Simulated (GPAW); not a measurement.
# Near-edge structure at the Sc K edge of Sc on a Y site in YSi2Ru2, part 2 of 3

Aim: near-edge spectra at the defect, next to it and farther off in Sc on a Y site in YSi2Ru2.

GPAW 26.7.0; X-ray absorption from dipole matrix elements to empty bands, plane-wave PAW LDA.

So far. Step 3 (The field without a hole): The mesh shows no gap, so the system is treated as a metal and the core electron is put at the Fermi level (neutral cell).

The database entry behind the starting cell has ideal inner coordinates that were not refined, so it need not match the best structure at ambient conditions.

**5. Spectrum with XCH, Sc atom 11**

The holes are 8.1 Å apart. In GPAW the data set carries the hole's charge, so charge=0 means a charged cell and charge=-1 a neutral one. The excited electron is kept in the cell, where it fills the lowest empty states and screens the hole. After the field has converged, empty bands are computed with the density fixed and the dipole matrix elements are summed.

The absorber has 8 Ru at 3.15 Å, 8 Si at 3.20 Å and 2 Si at 3.50 Å (18-fold; the defect atom itself).

xas.py reads:

```python
import numpy as np
from ase import Atoms
from ase.parallel import parprint, paropen
from gpaw import GPAW, PW, FermiDirac, Mixer, MixerDif, setup_paths
from gpaw.test import gen
setup_paths.insert(0, '.')
gen('Sc', name='fch1s', xcname='LDA', corehole=(1, 0, 1), write_xml=True)
from gpaw.mpi import world
world.barrier()

atoms = Atoms('Ru10ScY4Si10',
    cell=[[2.07785, 6.23355, -4.76855],
     [6.23355, -2.07785, -4.76855],
     [-6.23355, 2.07785, -4.76855]],
    scaled_positions=[[0.0998764, 0.8510515, 0.5521216],
     [0.2989298, 0.0490722, 0.1489485],
     [0.5, 0.25, 0.75],
     [0.7010702, 0.4478784, 0.348002],
     [0.9001236, 0.651998, 0.9509278],
     [0.2989298, 0.5521216, 0.651998],
     [0.5, 0.75, 0.25],
     [0.7010702, 0.9509278, 0.8510515],
     [0.9001236, 0.1489485, 0.4478784],
     [0.0998764, 0.348002, 0.0490722],
     [0, 0, 0],
     [0.2000656, 0.2000531, 0.5998813],
     [0.3998282, 0.4001187, 0.2000531],
     [0.6001718, 0.5998813, 0.7999469],
     [0.7999344, 0.7999469, 0.4001187],
     [0, 0.3667097, 0.3667097],
     [0.1993261, 0.567491, 0.9680477],
     [0.4005567, 0.766817, 0.567491],
     [0.5994433, 0.9680477, 0.1673737],
     [0.8006739, 0.1673737, 0.766817],
     [0, 0.6332903, 0.6332903],
     [0.1993261, 0.8326263, 0.233183],
     [0.4005567, 0.0319523, 0.8326263],
     [0.5994433, 0.233183, 0.432509],
     [0.8006739, 0.432509, 0.0319523]],
    pbc=True)
atoms.calc = calc = GPAW(legacy_gpaw=True, mode=PW(400, force_complex_dtype=True), xc='LDA', setups={10: 'fch1s'},
    kpts={'size': (3, 3, 3), 'gamma': True}, occupations=FermiDirac(0.1),
    charge=-1, mixer=Mixer(0.1, 5, 50), maxiter=150,
    convergence={'density': 0.0001, 'eigenstates': 1e-6}, txt='scf.txt')
energy = atoms.get_potential_energy() + calc.get_reference_energy()
ef = calc.get_fermi_level()
out = dict(energy=energy, fermi=ef, forces=atoms.get_forces().tolist())
parprint(f'all-electron energy {energy:.4f} eV, Fermi level {ef:.4f} eV')
ev = np.array([[calc.get_eigenvalues(k, s) for k in range(len(calc.get_ibz_k_points()))] for s in range(calc.get_number_of_spins())])
out['homo'], out['lumo'], out['counts'] = ev[ev < ef].max(), ev[ev > ef].min(), sorted(set((ev < ef).sum((0, 2)).tolist()))
out['filled'] = (ev[:, 0] < ef).sum(1).tolist()

from ase.units import Ha
from gpaw.xas import dipole_matrix_elements
nb = int(calc.get_number_of_electrons() / 2) + 267
top, nb = nb, nb + 8 + nb // 12
nscf = calc.fixed_density(kpts={'size': (3, 3, 3), 'gamma': True}, nbands=nb,
    convergence={'bands': top, 'eigenstates': 5e-3}, maxiter=60, txt='nscf.txt')
cell = atoms.cell.array
ops = [cell.T @ U.T @ np.linalg.inv(cell.T) for U in nscf.wfs.kd.symmetry.op_scc]
E = np.arange(-6, 28, 0.1)
fwhm = np.interp(E, [4, 25], [0.9, 3.5])
Y, X, zero, highest = 0, 0, 1e9, 1e9
for spin in range(nscf.get_number_of_spins()):
    wfs = nscf.wfs
    mine = wfs.bd.get_slice()  # this rank's bands
    A = dipole_matrix_elements(wfs.setups[10])
    eps = np.zeros((wfs.kd.nibzkpts, nb))
    d = np.zeros((3, A.shape[1], wfs.kd.nibzkpts, nb), complex)
    for kpt in wfs.kpt_u:
        if kpt.s == spin and 10 in kpt.P_ani:
            eps[kpt.k, mine] = kpt.eps_n * Ha
            d[:, :, kpt.k, mine] = (kpt.weight * wfs.nspins / 2) ** 0.5 * np.inner(A, kpt.P_ani[10])
    world.sum(eps)
    world.sum(d)
    T = np.einsum('amkn,bmkn->abkn', d, d.conj()).real
    T = sum(np.einsum('ai,ijkn,bj->abkn', R, T, R) for R in ops) / len(ops)
    empty = eps > ef
    zero, highest = min(zero, eps[empty].min()), min(highest, eps[:, top - 1].min())
    lines = [(eps, T, empty)] if spin == 0 else lines + [(eps, T, empty)]
for eps, T, empty in lines:
    f = np.einsum('aakn->akn', T).reshape(3, -1)
    x = eps.ravel() - zero
    w = np.interp(x, E, fwhm) / 2.35482
    g = np.exp(-0.5 * ((E[:, None] - x) / w) ** 2) / (w * (2 * np.pi) ** 0.5)
    Y = Y + (f * empty.ravel()) @ g.T
    X = X + (f * ~empty.ravel()) @ g.T
out.update(E=E.round(2).tolist(), xas=Y.tolist(), xes=X.tolist(), zero=zero, valid=highest - zero, nk=len(eps), nb=nb)
for i in range(0, len(E), 10):
    parprint(f'{E[i]:7.2f}', *(f'{v:10.3e}' for v in Y[:, i]))
import json
with paropen('out.json', 'w') as f:
    json.dump(out, f)
```

Command:

```
$ OMP_NUM_THREADS=1 mpirun -n 4 gpaw python xas.py
```

Numbers of over 12 decimals in the logs are rounded to 6 here.

The log of the run:

```text
Input parameters:
  charge: -1
  convergence: {density: 0.0001,
                eigenstates: 1e-06}
  kpts: {gamma: True,
         size: (3, 3, 3)}
  maxiter: 150
  mixer: {backend: pulay,
          beta: 0.1,
          method: separate,
          nmaxold: 5,
          weight: 50}
  mode: {ecut: 400.0,
         force_complex_dtype: True,
         name: pw}
  occupations: {fixmagmom: False,
                name: fermi-dirac,
                width: 0.1}
  setups: {10: fch1s}

Initialize ...

[... PAW data sets ...]

Reference energy: -1694008.912478  # eV

Spin-paired calculation

[... convergence settings ...]
Symmetries present (total): 2
  [... symmetry matrices ...]

27 k-points: 3 x 3 x 3 Monkhorst-Pack grid
14 k-points in the irreducible part of the Brillouin zone
       k-points in crystal coordinates                weights
   0:     0.00000000    0.00000000    0.00000000          1/27
   1:     0.00000000    0.00000000    0.33333333          2/27
   2:     0.00000000    0.33333333   -0.33333333          2/27
   3:     0.00000000    0.33333333    0.00000000          2/27
   4:     0.00000000    0.33333333    0.33333333          2/27
   5:     0.33333333   -0.33333333   -0.33333333          2/27
   6:     0.33333333   -0.33333333    0.00000000          2/27
   7:     0.33333333   -0.33333333    0.33333333          2/27
   8:     0.33333333    0.00000000   -0.33333333          2/27
   9:     0.33333333    0.00000000    0.00000000          2/27
          ...
  13:     0.33333333    0.33333333    0.33333333          2/27

Wave functions: Plane wave expansion
  Cutoff energy: 400.000 eV
  Number of coefficients (min, max): 7457, 7490
  Pulay-stress correction: 0.000000 eV/Ang^3 (de/decut=0.000000)
  Using FFTW library
  Wavefunction extrapolation:
    Improved wavefunction reuse through dual PAW basis

Occupation numbers: Fermi-Dirac:
  width: 0.1000  # eV

Eigensolver
   Davidson(niter=2)

Densities:
  Coarse grid: 40*40*40 grid
  Fine grid: 80*80*80 grid
  Total Charge: 0.000000

Density mixing:
  Method: separate
  Backend: pulay
  Linear mixing parameter: 0.1
  old densities: 5
  Width of damping distribution: 1.1
  Damping of long wavelength oscillations: 50

[... Hamiltonian set-up ...]
Number of atoms: 25
Number of atomic orbitals: 235
Number of bands in calculation: 158
Number of valence electrons: 256
Bands to converge: occupied

... initialized

Initializing position-dependent things.

Density initialized from atomic densities
Creating initial wave functions:
  158 bands from LCAO basis set

                 Sc

                  Ru
                      Ru

         Si  Y   Si Si Y      Si
                     Ru
               Rui       Ru
                 Siu       Siu
                      Rui
             Si     Y         Y   Si

                     Ru
                         Ru

Atomic positions and initial magnetic moments

Positions:
   0 Ru     2.070923    0.001453   -7.167367    ( 0.0000,  0.0000,  0.0000)
   1 Ru    -0.001453    2.070922   -2.369733    ( 0.0000,  0.0000,  0.0000)
   2 Ru    -2.077850    4.155700   -7.152825    ( 0.0000,  0.0000,  0.0000)
   3 Ru     2.079303    4.162628   -7.138284    ( 0.0000,  0.0000,  0.0000)
   4 Ru     0.006928    6.232097  -11.935916    ( 0.0000,  0.0000,  0.0000)
   5 Ru    -0.001453    2.070922   -7.167366    ( 0.0000,  0.0000,  0.0000)
   6 Ru     4.155700    2.077850   -7.152825    ( 0.0000,  0.0000,  0.0000)
[...]
22 Si    -4.158745    4.160571   -6.032861    ( 0.0000,  0.0000,  0.0000)
  23 Si     0.003045    4.150829   -6.032861    ( 0.0000,  0.0000,  0.0000)
  24 Si     4.160570    4.158744   -6.032860    ( 0.0000,  0.0000,  0.0000)

Unit cell:
           periodic     x           y           z      points  spacing
  1. axis:    yes    2.077850    6.233550   -4.768550    40     0.1643
  2. axis:    yes    6.233550   -2.077850   -4.768550    40     0.1664
  3. axis:    yes   -6.233550    2.077850   -4.768550    40     0.1664

  Lengths:   8.118724   8.118724   8.118724
  Angles:  108.061331  69.819268  69.819268

Effective grid spacing dv^(1/3) = 0.1860

iter:   1  -277.401066
iter:   2  -243.571946   -0.33  -1.14
iter:   3  -236.194214   -1.51  -1.25
iter:   4  -243.961603   +0.11  -1.31
iter:   5  -229.136898   -1.28  -1.33
iter:   6  -229.480595   -1.85  -1.60
iter:   7  -238.365938   -0.53  -1.66
iter:   8  -230.452723   -1.39  -1.53
iter:   9  -229.102918   -2.95  -1.92
iter:  10  -227.842143   -2.36  -2.12
iter:  11  -227.835694   -3.37  -2.51
iter:  12  -227.760655c  -3.39  -2.52
iter:  13  -227.717082c  -3.17  -2.57
iter:  14  -227.714597c  -3.49  -2.74
iter:  15  -227.713534c  -4.12  -2.87
iter:  16  -227.712980c  -5.07  -2.95
iter:  17  -227.712244c  -5.55  -3.05
iter:  18  -227.712925c  -5.05  -3.11
iter:  19  -227.711950c  -5.19  -3.29
iter:  20  -227.711619c  -4.96  -3.48
iter:  21  -227.711760c  -5.94  -3.70
iter:  22  -227.711710c  -6.37c -3.93
iter:  23  -227.711747c  -6.26c -4.13c

Converged after 23 iterations.

Dipole moment: (-0.000000, 0.000000, -0.000000) |e|*Ang

Energy contributions relative to reference atoms: (reference = -1694008.912478)

Kinetic:        +63.431982
Potential:      -79.349119
External:        +0.000000
XC:            -208.391160
Entropy (-ST):   -0.441740
Local:           -3.182580
SIC:             +0.000000
--------------------------
Free energy:   -227.932617
Extrapolated:  -227.711747

Showing only first 2 kpts
 Kpt  Band  Eigenvalues  Occupancy
  0   126      9.27402    1.27198
  0   127      9.45988    0.42813
  0   128      9.57376    0.16044
  0   129      9.66657    0.06665

  1   126      9.30883    1.10456
  1   127      9.36981    0.80267
  1   128      9.48963    0.33649
[...]
Fermi level: 9.32982

No gap
No difference between direct/indirect transitions

Forces in eV/Ang:
  0 Ru   -0.17320    0.00942   -0.14447
  1 Ru   -0.00943   -0.17318    0.14447
  2 Ru   -0.00000   -0.00000    0.00000
  3 Ru    0.00941    0.17318    0.14447
  4 Ru    0.17318   -0.00941   -0.14448
  5 Ru   -0.00941   -0.17318   -0.14447
  6 Ru    0.00000    0.00000   -0.00000
[...]
22 Si   -0.08493   -0.08239    0.13290
 23 Si    0.08494    0.08239    0.13290
 24 Si   -0.08239    0.08495    0.13289
Scalar-relativistic atomic LDA calculation for Sc (Scandium, Z=21)
Core hole in 1s state (1s occupation: 1.0)
600 radial gridpoints.
|------------------------------------------------|
|------------------------------------------------|
[... the atom generator's iteration count ...]

Energy contributions:
-------------------------
Kinetic:     +599.923904
XC:           -31.351934
Potential:  -1165.237108
-------------------------
Total:       -596.665138

state      eigenvalue         ekin         rmax
-----------------------------------------------
1s^1.0 :  -170.075968   218.559873        0.047
2s^2.0 :   -19.622389    39.292564        0.276
2p^6.0 :   -16.820642    39.107669        0.221
3s^2.0 :    -2.695770     8.374742        0.880
3p^6.0 :    -1.901345     7.380150        0.895
3d^1.0 :    -0.610272     4.556744        0.924
4s^2.0 :    -0.439327     1.272882        2.638
4p^0.0 :    -0.291045     0.931272        3.098
-----------------------------------------------
(units: Bohr and Hartree)

Generating PAW setup
Kinetic energy of the core from tauc = 534.299129
Cutoffs:
rc(s)=2.320
rc(p)=2.420
rc(d)=2.260
rc(vbar)=2.260
rc(comp)=2.320
rc(nct)=2.420

Kinetic energy of the core states: 531.791014
Charge: 1.0
Core electrons: 9.0
Valence electrons: 11.0
Pseudo-core charge: 0.000001
Shape function alpha=1.858
Pseudo-electron charge 4.365555
state    eigenvalue         norm
--------------------------------
3s(2) :    -2.695770     0.374397
4s(2) :    -0.439327     0.979167
3p(6) :    -1.901345     0.210513
4p(0) :    -0.291045     0.976764
3d(1) :    -0.610272     0.395350
*d    :     0.389728
--------------------------------

Diagonalizing with gridspacing h=0.050

state   all-electron     PAW
-------------------------------
3s:      -2.695770    -2.696238
3p:      -1.901345    -1.902305
3d:      -0.610272    -0.610960
*f:                   -0.029235
-------------------------------
all-electron energy -1694236.6242 eV, Fermi level 9.3298 eV
[...]
25.00  5.768e-07  5.768e-07  5.532e-07
  26.00  5.726e-07  5.726e-07  6.921e-07
  27.00  5.840e-07  5.840e-07  8.883e-07
```

Wall time 8.1 min (4 MPI ranks of Intel Xeon Platinum 8375C at 2.90GHz (Ice Lake), shared host); peak memory 1 GiB.

The Sc K spectrum, Sc atom 11, excited-electron core hole (neutral cell) (energy from the lowest empty level; intensity scaled to a mean of 1 over the first 20 eV):

```csv
E (eV),isotropic,ε ∥ x,ε ∥ z
-2.0,0.00,0.00,0.00
-1.5,0.00,0.00,0.00
-1.0,0.00,0.00,0.00
-0.5,0.03,0.05,0.00
0.0,0.14,0.20,0.03
0.5,0.22,0.29,0.06
1.0,0.18,0.24,0.07
1.5,0.18,0.24,0.06
2.0,0.15,0.19,0.08
2.5,0.11,0.12,0.08
3.0,0.17,0.21,0.08
3.5,0.30,0.41,0.08
4.0,0.52,0.72,0.14
4.5,0.56,0.71,0.26
5.0,0.56,0.65,0.39
5.5,0.78,0.91,0.53
6.0,1.04,1.23,0.65
6.5,1.19,1.42,0.75
7.0,1.46,1.62,1.15
7.5,1.77,1.79,1.74
8.0,1.90,1.77,2.17
8.5,1.85,1.51,2.53
9.0,1.67,1.17,2.67
9.5,1.45,0.95,2.44
10.0,1.21,0.87,1.89
10.5,1.03,0.88,1.33
11.0,0.97,0.96,0.97
11.5,1.04,1.16,0.82
12.0,1.19,1.37,0.82
12.5,1.30,1.49,0.93
13.0,1.35,1.48,1.09
13.5,1.34,1.39,1.24
14.0,1.34,1.36,1.31
14.5,1.37,1.41,1.28
15.0,1.41,1.50,1.23
15.5,1.42,1.53,1.18
16.0,1.36,1.48,1.12
16.5,1.25,1.36,1.04
17.0,1.13,1.21,0.95
17.5,1.01,1.08,0.88
18.0,0.93,0.98,0.83
18.5,0.89,0.92,0.82
19.0,0.88,0.90,0.82
19.5,0.89,0.91,0.85
20.0,0.92,0.93,0.88
20.5,0.94,0.96,0.91
21.0,0.95,0.97,0.92
21.5,0.95,0.98,0.89
22.0,0.93,0.97,0.84
22.5,0.91,0.97,0.79
23.0,0.89,0.96,0.76
23.5,0.88,0.95,0.75
24.0,0.88,0.94,0.77
24.5,0.89,0.93,0.82
25.0,0.92,0.93,0.89
25.5,0.94,0.92,0.99
26.0,0.99,0.92,1.11
26.5,1.04,0.92,1.26
27.0,1.10,0.94,1.43
27.5,1.18,0.97,1.59
```

Main maxima below 27 eV (height): 0.5 eV (0.22), 4.3 eV (0.57), 8.1 eV (1.90), 15.3 eV (1.42) and 21.1 eV (0.95). A K edge sees empty p states, which here mix into the lowest empty bands, so that weight starts at the zero.

The total-energy difference is 4494.30 eV. One term is added: -21.68 eV, since the hole is spin-paired here and a spin-polarised one costs that much less in the free atom (computed apart). The photon energy is then 4472.62 eV. The tabulated edge of the element is 4492 eV. The functional leaves an error in such absolute values: in the free atom LDA prices this hole 12.5 eV below PBE (computed apart), and PBE is itself good to a few eV.

**6. Cell without a hole, the energy reference**

The absorbing element, whose data set is made anew, changes for the next run, so it gets a reference energy of its own.

scf.py reads:

```python
import numpy as np
from ase import Atoms
from ase.parallel import parprint, paropen
from gpaw import GPAW, PW, FermiDirac, Mixer, MixerDif, setup_paths
from gpaw.test import gen
setup_paths.insert(0, '.')
gen('Si', name='nch1s', xcname='LDA', corehole=(1, 0, 0), write_xml=True)
from gpaw.mpi import world
world.barrier()

atoms = Atoms('Ru10ScY4Si10',
    cell=[[2.07785, 6.23355, -4.76855],
     [6.23355, -2.07785, -4.76855],
     [-6.23355, 2.07785, -4.76855]],
    scaled_positions=[[0.0998764, 0.8510515, 0.5521216],
     [0.2989298, 0.0490722, 0.1489485],
     [0.5, 0.25, 0.75],
     [0.7010702, 0.4478784, 0.348002],
     [0.9001236, 0.651998, 0.9509278],
     [0.2989298, 0.5521216, 0.651998],
     [0.5, 0.75, 0.25],
     [0.7010702, 0.9509278, 0.8510515],
     [0.9001236, 0.1489485, 0.4478784],
     [0.0998764, 0.348002, 0.0490722],
     [0, 0, 0],
     [0.2000656, 0.2000531, 0.5998813],
     [0.3998282, 0.4001187, 0.2000531],
     [0.6001718, 0.5998813, 0.7999469],
     [0.7999344, 0.7999469, 0.4001187],
     [0, 0.3667097, 0.3667097],
     [0.1993261, 0.567491, 0.9680477],
     [0.4005567, 0.766817, 0.567491],
     [0.5994433, 0.9680477, 0.1673737],
     [0.8006739, 0.1673737, 0.766817],
     [0, 0.6332903, 0.6332903],
     [0.1993261, 0.8326263, 0.233183],
     [0.4005567, 0.0319523, 0.8326263],
     [0.5994433, 0.233183, 0.432509],
     [0.8006739, 0.432509, 0.0319523]],
    pbc=True)
atoms.calc = calc = GPAW(legacy_gpaw=True, mode=PW(400, force_complex_dtype=True), xc='LDA', setups={18: 'nch1s'},
    kpts={'size': (3, 3, 3), 'gamma': True}, occupations=FermiDirac(0.1),
    charge=0, mixer=Mixer(0.1, 5, 50), maxiter=150,
    convergence={'density': 0.0001, 'eigenstates': 1e-6}, txt='scf.txt')
energy = atoms.get_potential_energy() + calc.get_reference_energy()
ef = calc.get_fermi_level()
out = dict(energy=energy, fermi=ef, forces=atoms.get_forces().tolist())
parprint(f'all-electron energy {energy:.4f} eV, Fermi level {ef:.4f} eV')
ev = np.array([[calc.get_eigenvalues(k, s) for k in range(len(calc.get_ibz_k_points()))] for s in range(calc.get_number_of_spins())])
out['homo'], out['lumo'], out['counts'] = ev[ev < ef].max(), ev[ev > ef].min(), sorted(set((ev < ef).sum((0, 2)).tolist()))
out['filled'] = (ev[:, 0] < ef).sum(1).tolist()
import json
with paropen('out.json', 'w') as f:
    json.dump(out, f)
```

Command:

```
$ OMP_NUM_THREADS=1 mpirun -n 4 gpaw python scf.py
```

The log of the run:

```text
Input parameters:
  convergence: {density: 0.0001,
                eigenstates: 1e-06}
  kpts: {gamma: True,
         size: (3, 3, 3)}
  maxiter: 150
  mixer: {backend: pulay,
          beta: 0.1,
          method: separate,
          nmaxold: 5,
          weight: 50}
  mode: {ecut: 400.0,
         force_complex_dtype: True,
         name: pw}
  occupations: {fixmagmom: False,
                name: fermi-dirac,
[...]
3s(2) :    -0.399754     1.114161
*s    :     0.600246
3p(2) :    -0.152955     1.005401
*p    :     0.847045
*d    :     0.000000
--------------------------------

Diagonalizing with gridspacing h=0.050

state   all-electron     PAW
-------------------------------
3s:      -0.399754    -0.399911
3p:      -0.152955    -0.153089
*d:                    0.032715
*f:                    0.069217
-------------------------------
all-electron energy -1698730.9212 eV, Fermi level 9.3844 eV
[key lines of the parts left out:]
Converged after 16 iterations.
Dipole moment: (0.000000, -0.000000, 0.000000) |e|*Ang
Free energy:   -216.671450
Fermi level: 9.38445
```

It took 2.6 min on 4 MPI ranks; peak memory 0.57 GiB; 11 min of CPU time.

Reference energy: -1698730.921 eV with the cores included.

[end of part 2 of 3]

[Banner, clock and machine lines of the logs are left out without a mark of their own.]

[Logs are printed without paths, hosts, clocks, repeated set-up lines and the standing remarks that a program may print on its own settings, such as how far it seeks lower states.]

[Hosts, paths, dates, database ids (printed as entryN), source tags and the programs' standing remarks are cut or masked in the printed files.]

[Lists of maxima count a maximum above −3 eV only where it reaches 4 % of the highest in the window and stands out from its surroundings by 2 % of it (1.5 % where it reaches 55 %); shoulders and weaker maxima are passed over, and of the rest the first, up to two pre-edge ones and the few strongest are named.]
